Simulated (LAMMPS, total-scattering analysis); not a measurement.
## Mo33V43Cr24: melt, cool and scatter

Aim: a model of Mo33V43Cr24 on cooling, with the X-ray and neutron patterns it would give.

Method: classical molecular dynamics (LAMMPS) with the 2NN MEAM potential (Wang, Kwon, Kim and Lee, npj Comput. Mater. 9, 60 (2023)). Composition: Mo 33.1, V 42.6, Cr 24.3 atom %; 399 atoms.

## The run

The step of 2 fs has to resolve the fastest vibration, that of the lightest atoms and stiffest bonds. The random start is relaxed with capped moves and melted at fixed volume, so that it is forgotten as far as a few ps allow.

Contents of in.lmp:

```
# melt and quench of Mo33V43Cr24
units metal
atom_style atomic
boundary p p p
region box block 0 18.3617 0 18.3617 0 18.3617
create_box 3 box
mass 1 95.9500   # Mo
mass 2 50.9415   # V
mass 3 51.9961   # Cr
create_atoms 1 random 132 5580 NULL overlap 1.8 maxtry 2000
create_atoms 2 random 170 5587 NULL overlap 1.8 maxtry 2000
create_atoms 3 random 97 5594 NULL overlap 1.8 maxtry 2000
pair_style meam
pair_coeff * * library_2nn.meam Mo Co Ni V Fe Al Cr MoCoNiVFeAlCr_2nn.meam Mo V Cr
neigh_modify delay 0 every 1 check yes
thermo_style custom step time temp pe press density
thermo_modify norm yes
timestep 0.002
thermo 100
minimize 1e-4 1e-4 200 2000
reset_timestep 0
velocity all create 3910 5581 mom yes dist gaussian
fix lim all nve/limit 0.05
fix lan all langevin 3910 3910 0.2 5582 zero yes
thermo 500
run 1000 post no
unfix lim
unfix lan
thermo 1333
fix md all nvt temp 3910 3910 0.2
run 4000 post no
unfix md
thermo 440
fix md all npt temp 3910 3030 0.2 iso 0 0 2
run 2200 post no
unfix md
thermo 1250
fix md all npt temp 3030 3030 0.2 iso 0 0 2
run 2500 post no
unfix md
print "== production at 3030 K"
dump d all custom 200 s0.traj id type xu yu zu
dump_modify d sort id format float %.3f
thermo 100
fix md all npt temp 3030 3030 0.2 iso 0 0 2
run 4000 post no
unfix md
undump d
[... 1 more blocks of the same form, at 1560 K ...]
thermo 630
fix md all npt temp 1560 300 0.2 iso 0 0 2
run 3150 post no
unfix md
thermo 1250
fix md all npt temp 300 300 0.2 iso 0 0 2
run 2500 post no
unfix md
print "== production at 300 K"
dump d all custom 200 s2.traj id type xu yu zu
dump_modify d sort id format float %.3f
thermo 100
fix md all npt temp 300 300 0.2 iso 0 0 2
run 4000 post no
unfix md
undump d
```

```console
$ lmp -in in.lmp -log none -nocite
```

```text
[a thinned log: between the lines shown up to 5 are left out unmarked, longer gaps are marked]
LAMMPS (22 Jul 2025 - Update 4)
Created orthogonal box = (0 0 0) to (18.3617 18.3617 18.3617)
Created 132 atoms
Created 170 atoms
Created 97 atoms
   Step          Time           Temp          PotEng         Press         Density
         0   0              0             -1.131194       1281122.7      6.860025
       100   0.2            0             -5.2715093     -107273.68      6.860025
       102   0.204          0             -5.2724658     -107724.09      6.860025
Loop time of 0.704588 s on 1 MPI rank(s) for 102 steps with 399 atoms
Minimization stats:
  Stopping criterion = energy tolerance
  Energy initial, next-to-last, final =
     -1.13119404403243  -5.27205084293296  -5.27246578623692
   Step          Time           Temp          PotEng         Press         Density
[... 7 lines left out ...]
      2666   5.332          4217.712      -4.7992459      86751.969      6.860025
[... 7 lines left out ...]
      6160   12.32          3558.9206     -4.7481085      348.8753       6.3753191
[... 7 lines left out ...]
      8750   17.5           2868.5        -4.8169711      12836.37       6.5994605
== production at 3030 K (one thermo line in eight is kept)
     12100   24.2           3085.5116     -4.8852785      5339.0036      6.645587
[... 7 lines left out ...]
     15435   30.87          2361.8995     -4.9851014      350.1268       6.8159802
[... 7 lines left out ...]
     18750   37.5           1608.9292     -5.1584683     -1728.9797      7.105504
== production at 1560 K (one thermo line in eight is kept)
     22200   44.4           1705.4609     -5.1597869     -18922.645      7.0310648
[... 7 lines left out ...]
     25200   50.4           1061.5149     -5.2364087      7571.0901      7.2587736
[... 7 lines left out ...]
     28750   57.5           295.53985     -5.3542978      5112.5514      7.4349904
     29525   59.05          319.89224     -5.3518136     -1825.6473      7.4106526
Loop time of 15.1864 s on 1 MPI rank(s) for 2500 steps with 399 atoms
== production at 300 K (one thermo line in eight is kept)
   Step          Time           Temp          PotEng         Press         Density
     29525   59.05          319.89224     -5.3518136     -1825.6473      7.4106526
     30300   60.6           329.27063     -5.3521255     -990.02094      7.4090873
     31100   62.2           297.16583     -5.3545272     -5528.4525      7.396516
     31900   63.8           315.3987      -5.3533133      4692.5225      7.4380517
     32700   65.4           314.40109     -5.3543953     -7991.8673      7.3848508
     33500   67             320.10463     -5.3520793      4733.1195      7.4317887
Loop time of 24.2383 s on 1 MPI rank(s) for 4000 steps with 399 atoms
```

Run time: 3.1 min on 1 thread of Arm Neoverse V2, with other jobs on the host, peak memory 0.1 GiB.

## Analysis

The totals are in Faber–Ziman form. Below 4 Å⁻¹ the partials are summed on the cell's own reciprocal vectors (from 0.34 Å⁻¹) and folded with a Gaussian of σ = 0.07 Å⁻¹; above it they are transforms of g(r) out to 12.6 Å, tapered over the last 40 %. X-rays take neutral-atom form factors, neutrons coherent lengths (Mo 6.715, V -0.443, Cr 3.635 fm). G(r) = 4πrρ₀[g(r) − 1] carries the resolution of a Lorch-windowed transform up to 25 Å⁻¹. The patterns are simulated, not measured. The potential was fitted to solid alloys and has no magnetism. The cell is small: beyond half the box only the part of each shell inside it is counted, and low-Q values rest on few vectors. Each stop is averaged over 20 frames.

| T (K) | state | density (g/cm³) | first clear X-ray maximum (Å⁻¹) | its height (X-ray) | first clear neutron maximum (Å⁻¹) | its height (neutron) | Cr–Cr (Å) | Cr around Cr | V–Cr (Å) | held | D over the elements, rough (10⁻⁹ m²/s) |
| --- | --- | --- | --- | --- | --- | --- | --- | --- | --- | --- | --- |
| 3030 | liquid | 6.768 | 2.80 | 2.33 | 2.79 | 2.57 | 2.59 | 2.90 | 2.65 | pressure | 6.2 to 9.6 |
| 1560 | viscous | 7.312 | 2.86 | 3.38 | 2.85 | 3.73 | 2.52 | 3.14 | 2.57 | pressure | 0.42 to 0.77 |
| 300 | rigid | 7.642 | 2.92 | 3.86 | 2.90 | 4.10 | 2.59 | 3.23 | 2.56 | pressure | - |

neutron S(Q):

```tsv
Q (Å⁻¹)	3030 K	1560 K	300 K
0.8	0.05	-0.34	-0.47
1.1	0.11	-0.13	-0.11
1.4	0.01	0.21	0.16
1.7	-0.07	-0.02	-0.12
2.0	0.12	0.06	0.04
2.3	0.62	0.21	-0.02
2.6	1.97	1.54	1.40
2.9	2.37	3.56	4.10
3.2	1.15	1.00	1.16
3.5	0.60	0.41	0.18
3.8	0.53	0.35	0.14
4.1	0.61	0.48	0.31
4.4	0.90	0.84	0.72
4.7	1.16	1.37	1.59
5.0	1.26	1.46	1.73
5.3	1.19	1.15	1.03
5.6	1.05	1.05	1.03
5.9	0.93	0.88	0.92
6.2	0.87	0.74	0.57
6.5	0.89	0.82	0.68
6.8	0.97	0.99	1.07
7.1	1.02	1.14	1.30
7.4	1.06	1.15	1.25
7.7	1.07	1.05	1.05
8.0	1.02	0.98	0.91
8.3	0.99	0.94	0.84
8.6	0.98	0.93	0.93
8.9	0.96	0.96	0.96
```

At 300 K the maxima of S(Q), Q in Å⁻¹ (height), are X-ray: 2.92 (3.86), 4.91 (1.72), 5.74 (1.12), 7.28 (1.23); neutron: 2.90 (4.10), 4.88 (1.85), 5.70 (1.06), 7.19 (1.32). Its shells:

```
 pair  first peak (Å)  g there  first minimum (Å)  g there                    neighbours  X-ray weight (f = Z)  neutron weight
 V–Cr            2.56      3.3               3.58     0.15    3.1 Cr per V, 5.5 V per Cr                  0.13           -0.04
Cr–Cr            2.59      4.0               3.38     0.11                           3.2                  0.04            0.09
 Mo–V            2.63      3.8               3.62     0.29    6.1 V per Mo, 4.7 Mo per V                  0.31           -0.10
  V–V            2.63      2.7               3.58     0.26                           5.2                  0.11            0.00
Mo–Cr            2.70      3.5               3.54     0.12  3.1 Cr per Mo, 4.3 Mo per Cr                  0.19            0.46
Mo–Mo            2.76      4.4               3.46     0.06                           4.4                  0.22            0.58
```

Bonded neighbours (only these pairs count: cutoffs Mo–Mo 3.46 Å, Mo–V 3.62 Å, Mo–Cr 3.54 Å, V–V 3.58 Å, V–Cr 3.58 Å, Cr–Cr 3.38 Å): Mo: 11 0.8 %, 12 7.9 %, 13 35 %, 14 37 %, 15 18 %, 16 1.1 %; V: 11 1.5 %, 12 27 %, 13 40 %, 14 23 %, 15 7.4 %; Cr: 11 2.0 %, 12 33 %, 13 36 %, 14 21 %, 15 7.2 %. For Mo–V and V–V g doesn't fall to zero at the cutoff, so those shares hang on where it is put. Bond angles peak at 58°. These counts come from 15 frames.

The tapered transform alone would put 3.89 at the neutron maximum of 2.90 Å⁻¹, where the reciprocal vectors give 4.10: a cut in r lowers sharp peaks, which is why the direct sum is used there.

**Reading.** From 3030 to 300 K the sample goes from a liquid to rigid on the time of the run, and the density goes from 6.768 to 7.642 g/cm³. The first Cr–Cr shell holds 3.2 Cr at 2.59 Å. The first V–Cr shell holds 3.1 Cr at 2.56 Å. With 13.3 neighbours, Q₁r₁ = 7.9 (Q₁ = 2.92 Å⁻¹, r₁ = 2.72 Å from G(r)) and Q₂/Q₁ = 1.68 this is dense packing: simple liquids give about 7.7 and 1.85. The quench is many orders of magnitude faster than melt spinning, so the glass is little relaxed.

[Logs are printed without paths, hosts, clocks, repeated set-up lines and the standing remarks that a program may print on its own settings, such as how far it seeks lower states.]
